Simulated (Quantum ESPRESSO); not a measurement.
# BaZrO3 (Pm-3m): functionals and potentials for phonons, part 7 of 7

Aim: how far do the phonons of BaZrO3 (Pm-3m) hang on the functional and the potentials?

Quantum ESPRESSO 7.5; DFT LDA, scalar-relativistic, plane waves, PseudoDojo norm-conserving pseudopotentials.

So far. Step 24 (Zone-centre analysis, vdW-DF-cx, GBRV ultrasoft): With vdW-DF-cx and GBRV ultrasoft the highest optical mode lies at 502 cm⁻¹, -4.2 % from the first level, in a cell 3.2 % larger. Step 29 (Linear response at Γ, LDA, JTH PAW): The acoustic modes at Γ come out as far as 1.6 cm⁻¹ from zero, where they should vanish, a small numerical error; the Born charges miss their sum rule by 0.0038 e, which is good.

### 30. Modes with the sum rule, LDA, JTH PAW

Level of this step: DFT LDA, scalar-relativistic, plane waves, JTH PAW pseudopotentials (Quantum ESPRESSO).

The input, dynmat.in:

```
 &input
    fildyn='g.dyn',
    asr='simple',
    fileig='dynmat.eig',
    lperm=.true.,
 /
```

On the command line:

```console
> dynmat.x -in dynmat.in > dynmat.out
```

Log:

```text
[banners, grids, parts of the stress and lines that vanish by symmetry left out]
[banner, memory and clock lines left out]
Program DYNMAT v.7.5

     Reading Dynamical Matrix from file g.dyn
     ...Force constants read
     ...epsilon and Z* read
     A direction for q was not specified:TO-LO splitting will be absent

     Polarizability (A^3 units)
     multiply by 0.433789 for Clausius-Mossotti correction
        22.263450    0.000000    0.000000
         0.000000   22.263450    0.000000
[...]
IR activities are in (D/A)^2/amu units

# mode   [cm-1]    [THz]      IR
    1     -0.00   -0.0000    0.0000
    2     -0.00   -0.0000    0.0000
[...]
14    522.78   15.6727   21.8082
   15    522.78   15.6727   21.8082

Electronic dielectric permittivity tensor (relative, adimensional)
[...]
... with zone-center polar mode contributions
[...]
0.000000   57.193873    0.000000
         0.000000    0.000000   57.193873

[end of the log left out, with the tail of the file of modes that dynmat.x writes under the same name]
```

The job ended after 0.67 s (1 thread of Intel Xeon Platinum 8488C (Sapphire Rapids), shared host).

Numbers from this step:

- mean static dielectric constant: 57.19

Unit eigenvectors of the mass-weighted matrix after the sum rule; no LO-TO term. Modes at Γ, with each element's share of the kinetic energy:

```tsv
mode	frequency (cm⁻¹)	symmetry	Ba %	Zr %	O %
1	0.0	acoustic	50	33	17
2	0.0	acoustic	50	33	17
3	0.0	acoustic	50	33	17
4	104.5	T1u	43	10	47
5	104.5	T1u	43	10	47
6	104.5	T1u	43	10	47
7	178.3	T2u	0	0	100
8	178.3	T2u	0	0	100
9	178.3	T2u	0	0	100
10	195.7	T1u	7	55	38
11	195.7	T1u	7	55	38
12	195.7	T1u	7	55	38
13	522.8	T1u	0	2	98
14	522.8	T1u	0	2	98
15	522.8	T1u	0	2	98
```

With LDA and JTH PAW the highest optical mode lies at 523 cm⁻¹, -0.3 % from the first level, in a cell of the same volume.

### 31. All levels side by side

Simple sum rule. Levels:

```tsv
functional	potentials	ecutwfc (Ry)	k mesh	volume (Å³/atom)	pressure (GPa)	gap (eV)	optical mode 1 (cm⁻¹)	optical mode 2 (cm⁻¹)	optical mode 3 (cm⁻¹)	optical mode 4 (cm⁻¹)	optical mode 5 (cm⁻¹)	optical mode 6 (cm⁻¹)	optical mode 7 (cm⁻¹)	optical mode 8 (cm⁻¹)	optical mode 9 (cm⁻¹)	optical mode 10 (cm⁻¹)	optical mode 11 (cm⁻¹)	optical mode 12 (cm⁻¹)	mean ε∞	CPU time (s)
LDA	PseudoDojo norm-conserving	84	8x8x8	14.29	-0.03	3.173	97.65	97.65	97.65	173.1	173.1	173.1	194.8	194.8	194.8	524.5	524.5	524.5	4.894	3186
PBE+D3(BJ)	GBRV ultrasoft	45	8x8x8	14.88	0.1	3.211	101.7	101.7	101.7	187.7	187.7	187.7	189.1	189.1	189.1	490.2	490.2	490.2	4.866	1852
Wu-Cohen GGA	GBRV ultrasoft	45	8x8x8	14.7	0.09	3.153	97.9	97.9	97.9	180.8	180.8	180.8	191.2	191.2	191.2	501.4	501.4	501.4	4.944	1728
vdW-DF-cx	GBRV ultrasoft	45	8x8x8	14.75	0.1	3.202	106.7	106.7	106.7	188.7	188.7	188.7	191.2	191.2	191.2	502.5	502.5	502.5	4.893	2447
LDA	JTH PAW	50	8x8x8	14.29	0.02	3.144	104.5	104.5	104.5	178.3	178.3	178.3	195.7	195.7	195.7	522.8	522.8	522.8	4.916	1619
```

### 32. Results

```json
{"space group after relaxation": "Pm-3m", "volume per atom": "14.3 Å³", "gap on the k-mesh": "3.17 eV", "highest optical zone-centre mode (no LO-TO term)": "524.5 cm⁻¹", "lowest optical zone-centre mode": "97.7 cm⁻¹", "highest mode moved by the LO-TO term": "713.9 cm⁻¹", "mean high-frequency dielectric constant": "4.89", "largest Born charge in size (third of the trace)": "6.11 e", "mean static dielectric constant": "63.6", "imaginary optical modes at the zone centre, first level (no q mesh in this session)": "none", "highest listed optical mode, LDA with PseudoDojo NC": "524.5 cm⁻¹", "highest listed optical mode, PBE+D3(BJ) with GBRV ultrasoft": "490.2 cm⁻¹", "highest listed optical mode, Wu-Cohen GGA with GBRV ultrasoft": "501.4 cm⁻¹", "highest listed optical mode, vdW-DF-cx with GBRV ultrasoft": "502.5 cm⁻¹", "highest listed optical mode, LDA with JTH PAW": "522.8 cm⁻¹"}
```

What this shows: Counted from their means, the levels span 4.1 % in volume and 6.8 % in the highest listed mode. Left out of this account: PBE with PseudoDojo NC, since its response did not finish. What is said of the levels holds for those shown. At the LDA level the optical modes of BaZrO3 (Pm-3m) at the zone centre (no LO-TO term) run from 98 to 525 cm⁻¹. Along the directions run, the highest mode that the macroscopic field moves lies at 714 cm⁻¹. Lattice motion raises the mean dielectric constant from 4.894 to 63.61. Of the 12 optical modes, 9 are infrared active alone and 3 are silent. These are harmonic frequencies at zero temperature: anharmonic shifts and linewidths and thermal expansion are left out. Spin-orbit coupling is left out, which can matter for the heavy elements here. The published file for Ba has no f projectors, which tends to make oxide cells too large.

Comparison with the measured values:

| quantity | measured | LDA PseudoDojo norm-conserving, Quantum ESPRESSO | PBE D3(BJ) GBRV ultrasoft, Quantum ESPRESSO | Wu-Cohen GBRV ultrasoft, Quantum ESPRESSO | vdW-DF-cx GBRV ultrasoft, Quantum ESPRESSO | LDA JTH, Quantum ESPRESSO |
| --- | --- | --- | --- | --- | --- | --- |
| lattice constant a (Å) | 4.1947 | 4.150 (-1.1 %) | 4.206 (+0.3 %) | 4.189 (-0.1 %) | 4.194 (-0.0 %) | 4.149 (-1.1 %) |
| static dielectric constant (mean of the tensor) | 40 | 63.61 (+59.0 %) | 61.26 (+53.1 %) | 62.64 (+56.6 %) | 55.07 (+37.7 %) | 57.19 (+43.0 %) |
| infrared mode, TO1 at Gamma, T1u (cm⁻¹) | 116 | 98 (-15.9 %) | - | 98 (-15.6 %) | - | 104 (-9.9 %) |
| infrared mode, TO2 at Gamma, T1u (cm⁻¹) | 214 | 195 (-9.0 %) | - | 191 (-10.7 %) | - | 196 (-8.6 %) |
| infrared mode, TO3 at Gamma, T1u (cm⁻¹) | 520 | 525 (+0.9 %) | - | 501 (-3.6 %) | - | 523 (+0.5 %) |

Measured values from pmc:9457899 (2022), arxiv:1312.3131 (2013) and arxiv:1907.02008 (2019).

**Verdict.** Measured modes were matched to the nearest mode of that symmetry; at LDA PseudoDojo norm-conserving, Quantum ESPRESSO, 3 of them have a partner, and the computed frequencies miss them by 8.6 % on average (mean signed -8.0 %), which is a clear miss. The lattice constant a is off by -1.1 % at LDA PseudoDojo norm-conserving, Quantum ESPRESSO: fair agreement. Of the levels listed, nearest comes vdW-DF-cx GBRV ultrasoft, Quantum ESPRESSO (-0.0 %). The static dielectric constant is off by +59.0 % at LDA PseudoDojo norm-conserving, Quantum ESPRESSO. Of the levels listed, nearest comes vdW-DF-cx GBRV ultrasoft, Quantum ESPRESSO (+37.7 %). The grades are ours: good and fair within 0.7 and 1.5 % for the lattice constant a, 10 and 25 % for the static dielectric constant and 3 and 7 % for the infrared mode. For lattice constants, static dielectric constant and infrared mode the calculation has a static lattice, without zero-point motion or thermal expansion (measured at up to 10 K).

[Host names and launcher messages were left out of these logs when they were recorded.]

[Logs are printed without paths, hosts, clocks, repeated set-up lines and the standing remarks that a program may print on its own settings, such as how far it seeks lower states.]

[Hosts, paths, dates, database ids (printed as entryN), source tags and the programs' standing remarks are cut or masked in the printed files.]
